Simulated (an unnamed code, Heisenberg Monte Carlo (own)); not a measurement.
# CrO2: the spin model worked by hand

Task: from a short table of exchange couplings for CrO2, derive the molecular field and what follows from it.

Method: PBEsol with U = 2.8 eV on Cr d; plane-wave spin-polarised DFT, collinear, default PAW files, exchange couplings from one run's states, in the unnamed code.

**Measured values to reproduce.**

“Atomic multiplet and charge-transfer screening effects in 1s and 2p core-level X-ray photoelectron spectra of early 3d transition-metal oxides” (2024, arxiv:2401.13951) quotes from earlier work for CrO2, rutile (literature value): ordering temperature (Curie temperature (approximate)) about 390 K [Literature value cited in passing in the methods part].

In doubt: couplings from runs with rigid moments are approximate, which bears on exchange couplings and what follows from them.

## (1) The structure

Symmetry: P4_2/mnm, No. 136, tetragonal system. The conventional cell has a = 4.421 Å, b = 4.421 Å, c = 2.917 Å, α = 90.00°, β = 90.00°, γ = 90.00°. Nearest to Cr lie 6 O at 1.88 to 1.92 Å. Nearest to O lie 3 Cr at 1.88 to 1.92 Å. Farther neighbours and most contacts between anions are not listed.

Coordinates:

```cif
data_structure
_symmetry_space_group_name_H-M 'P4_2/mnm'
_symmetry_Int_Tables_number 136
_cell_length_a 4.4210
_cell_length_b 4.4210
_cell_length_c 2.9170
_cell_angle_alpha 90.000
_cell_angle_beta 90.000
_cell_angle_gamma 90.000
_cell_volume 57.01
loop_
_atom_site_label
_atom_site_type_symbol
_atom_site_symmetry_multiplicity
_atom_site_Wyckoff_symbol
_atom_site_fract_x
_atom_site_fract_y
_atom_site_fract_z
_atom_site_occupancy
Cr1 Cr 2 a 0.00000 0.00000 0.00000 1
O1 O 4 f 0.30100 0.30100 0.00000 1
```

## (2) What the run gave

The input, input.yaml:

```yaml
crystal:
  lattice:
    - [4.421, 0.0, 0.0]
    - [0.0, 4.421, 0.0]
    - [0.0, 0.0, 2.917]
  atoms:
    - { symbol: Cr, position: [0.0, 0.0, 0.0], spin: 1.9 }
    - { symbol: Cr, position: [0.5, 0.5, 0.5], spin: 1.9 }
    - { symbol: O, position: [0.301, 0.301, 0.0] }
    - { symbol: O, position: [0.199, 0.801, 0.5] }
    - { symbol: O, position: [0.699, 0.699, 0.0] }
    - { symbol: O, position: [0.801, 0.199, 0.5] }
magnetization:
  spin_polarized: true
kpoints:
  mp_grid: { grid: [6, 6, 8] }
  band_path:
    path:
      - [0.0, 0.0, 0.0]
      - [0.0, 0.5, 0.0]
      - [0.5, 0.5, 0.0]
      - [0.0, 0.0, 0.0]
      - [0.0, 0.0, 0.5]
      - [0.0, 0.5, 0.5]
      - [0.5, 0.5, 0.5]
    npoints: 11
hamiltonian:
  xc: pbesol
  hubbard:
    sites: [{ species: Cr, l: d, u_eff: 2.8, starting_ns: occupation_matrices }]
    projectors: ortho-atomic
scf:
  occupations: { method: fermi_dirac, width: 0.05 }
  lower_state_search: "off"
output:
  write_bands: true
  eigenstates:
    nscf_kmesh: { grid: [6, 6, 8] }
    top_band: c52
    exchange_couplings: { magnetic: [{ species: Cr }] }
checkpoint:
  read: ground.run
```

Launch:

```
$ dft run input.yaml --threads 4 --pin off --max-ram 8192MiB --backend cpu --events-out ev --progress --plain --runs-dir out
```

Numbers of over 12 decimals in the logs are rounded to 6 here.

The program printed:

```text
[...]
k-point 0 ↑: bands = [... 22 lower, 8.5166, 8.5166, 8.7830, 9.1460, 9.6141, 9.6141, 10.2233, 11.5928, ... 5 higher]
  k-point 1 ↑: bands = [... 22 lower, 8.0807, 8.7221, 8.7831, 9.1990, 9.9996, 9.9996, 10.0374, 11.5042, ... 5 higher]
  k-point 2 ↑: bands = [... 22 lower, 7.6696, 8.5167, 8.8226, 9.2253, 9.8025, 10.5285, 10.5285, 11.2479, ... 5 higher]
  k-point 49 ↓: bands = [... 22 lower, 8.9936, 8.9936, 12.8826, 12.8826, 13.4953, 13.4953, 13.9404, 13.9404, ... 5 higher]
Occupation matrices written to <dir>
[key lines of the parts left out:]
SCF converged after 13 iterations
Magnetization: 4.0000 μB (28.0000 up, 24.0000 down)
Free energy (F): -8938.603429 eV
Fermi energy:    10.318523 eV
```

Elapsed: 2.1 min, on 4 threads of Arm Neoverse V1, shared host; peak memory 0.98 GiB.

This run about the ferromagnetic state, at constrained moments, gave the couplings below. The convention is E = −Σ J_ij e_i·e_j over ordered pairs of unit vectors, so every pair counts twice and J > 0 favours parallel moments. The Cr atoms that carry the moments see the same couplings, so one of them stands for all; s is +1 for neighbours whose moment is parallel in this state and −1 for opposed ones.

| distance (Å) | neighbours z | s | J (meV) |
| --- | --- | --- | --- |
| 2.92 | 2 | +1 | 16.9 |
| 3.45 | 8 | +1 | 14.2 |
| 4.42 | 4 | +1 | 1.43 |
| 5.30 | 8 | +1 | 0.88 |
| 5.38 | 8 | +1 | -0.228 |
| 5.83 | 2 | +1 | -0.656 |
| 6.25 | 2 | +1 | -0.634 |
| 6.25 | 2 | +1 | -1.23 |

Shells beyond 6.25 Å are left out: from this cut on the running sum stays, over the next shells, within 2.5 % of the sum out to 10.7 Å, so closeness to the program's value is partly built in; the exercise shows the formula.

## (3) Mean-field temperature

Replace the neighbours of one spin by their thermal mean, ⟨e_j⟩ = s_j m ẑ. Since each pair enters the energy twice, the spin feels E = −h e_z with h = 2 J₀ m and J₀ = Σ z s J. A classical unit vector in this field has m = L(h/k_BT), and the Langevin function starts as L(x) ≈ x/3. A solution with m ≠ 0 first appears where 2 J₀/(3 k_BT) = 1.

| distance (Å) | z × s × J | term (meV) | running J₀ (meV) | 2 J₀/3k_B (K) |
| --- | --- | --- | --- | --- |
| 2.92 | 2 × (+1) × (16.9) | 33.8 | 33.8 | 261 |
| 3.45 | 8 × (+1) × (14.2) | 114 | 147 | 1140 |
| 4.42 | 4 × (+1) × (1.43) | 5.72 | 153 | 1185 |
| 5.30 | 8 × (+1) × (0.88) | 7.04 | 160 | 1239 |
| 5.38 | 8 × (+1) × (-0.228) | -1.82 | 158 | 1225 |
| 5.83 | 2 × (+1) × (-0.656) | -1.31 | 157 | 1215 |
| 6.25 | 2 × (+1) × (-0.634) | -1.27 | 156 | 1205 |
| 6.25 | 2 × (+1) × (-1.23) | -2.46 | 153 | 1186 |

With k_B = 0.08617 meV/K: T = 2 × 153.3 / (3 × 0.08617) = 1186 K. The program, summing all shells, gives 1185 K.

## (4) A check against total energies

The energy of a collinear order is −Σ z s J a spin, with the signs s of that order. Summed by program over every pair out to 10.7 Å, against the free energies of self-consistent runs at a smearing of 0.05 eV (meV a magnetic atom, above «ferro ++»; q in fractions of the reciprocal vectors of the smallest cell):

| typed order | from the couplings | self-consistent | largest moment (μB) |
| --- | --- | --- | --- |
| antiferro q=(0,1/2,0) +−+− | 117 | 122 | 1.83 |
| antiferro q=(1/2,1/2,1/2) +−+− | 190 | 194 | 1.76 |
| antiferro q=(0,1/2,1/2) +−+− | 186 | 197 | 1.76 |
| antiferro q=(0,0,1/2) +−+− | 192 | 202 | 1.76 |
| antiferro +− | 223 | 265 | 1.69 |

## (5) What came out

```json
{"J₀ from the table": "153 meV", "mean-field temperature by hand": "1186 K", "mean-field temperature of the program": "1185 K"}
```

What this shows: The table gives J₀ = 153 meV and a mean-field temperature of 1186 K, 0.10 % from the program's value. Summed by distance, the neighbours at 3.45 Å support the order most, with 114 meV. The couplings miss the energies of the other orders by up to 16 %; leaving out the last 1 Å of pairs moves the sums by up to 0.485 meV. Fluctuations lower the estimate: 858 K by Tyablikov, 884 K by Monte Carlo (own code), smoothed heat-capacity peak and 963 K by its susceptibility peak, against 1185 K in mean field. Possible causes of the miss against experiment: the U used is a customary value (see the range over U).

**Limits.** The temperatures are classical; quantum spins would order higher and widen every miss. On simple test lattices, Monte Carlo cells of this size put the heat-capacity peak about 5 % under the transition. In sibling runs with other settings (the kind of rotation and the Hubbard U; 1 of 7 at rigid moments) the mean-field temperature, where this order stays the lowest by its couplings, runs from 828 to 1432 K. This exercise is set only for crystals whose listed pairs give the program's mean-field value within 4 %, so that agreement is no test of the method. Temperatures are for classical spins of fixed length. The cell is a database entry; whether it is the phase that this substance takes at low temperature was not checked, so the results belong to this structure alone. The program's own search for lower states was off in the run that this rests on. This state has no gap, for one spin at least. Whether the real crystal is a metal was not checked: correlation or a distortion that this level or cell lacks can open a gap in such compounds, and a U can create order in a metal.

Calculation against experiment:

| quantity | measured | mean field, by hand | Tyablikov | Monte Carlo (own code), smoothed heat-capacity peak | its susceptibility peak |
| --- | --- | --- | --- | --- | --- |
| ordering temperature (K) | 390 | 1186 (+204.1 %) | 858 (+119.9 %) | 884 (+126.6 %) | 963 (+147.0 %) |

Measured values from arxiv:2401.13951 (2024).

Verdict: For the ordering temperature, of the levels listed nearest comes Tyablikov (+119.9 %) and farthest mean field, by hand (+204.1 %). No cell relaxation is part of this session.

[Logs and program files are shortened in this print: banners, set-up blocks, solver, clock and traceback lines can be left out without a mark of their own.]

[Logs are printed without paths, hosts, clocks, repeated set-up lines and the standing remarks that a program may print on its own settings, such as how far it seeks lower states.]

[Hosts, paths, dates, database ids (printed as entryN), source tags and the programs' standing remarks are cut or masked in the printed files.]

[Where a cell is said to come from a database of computed structures, the database is the Materials Project.]
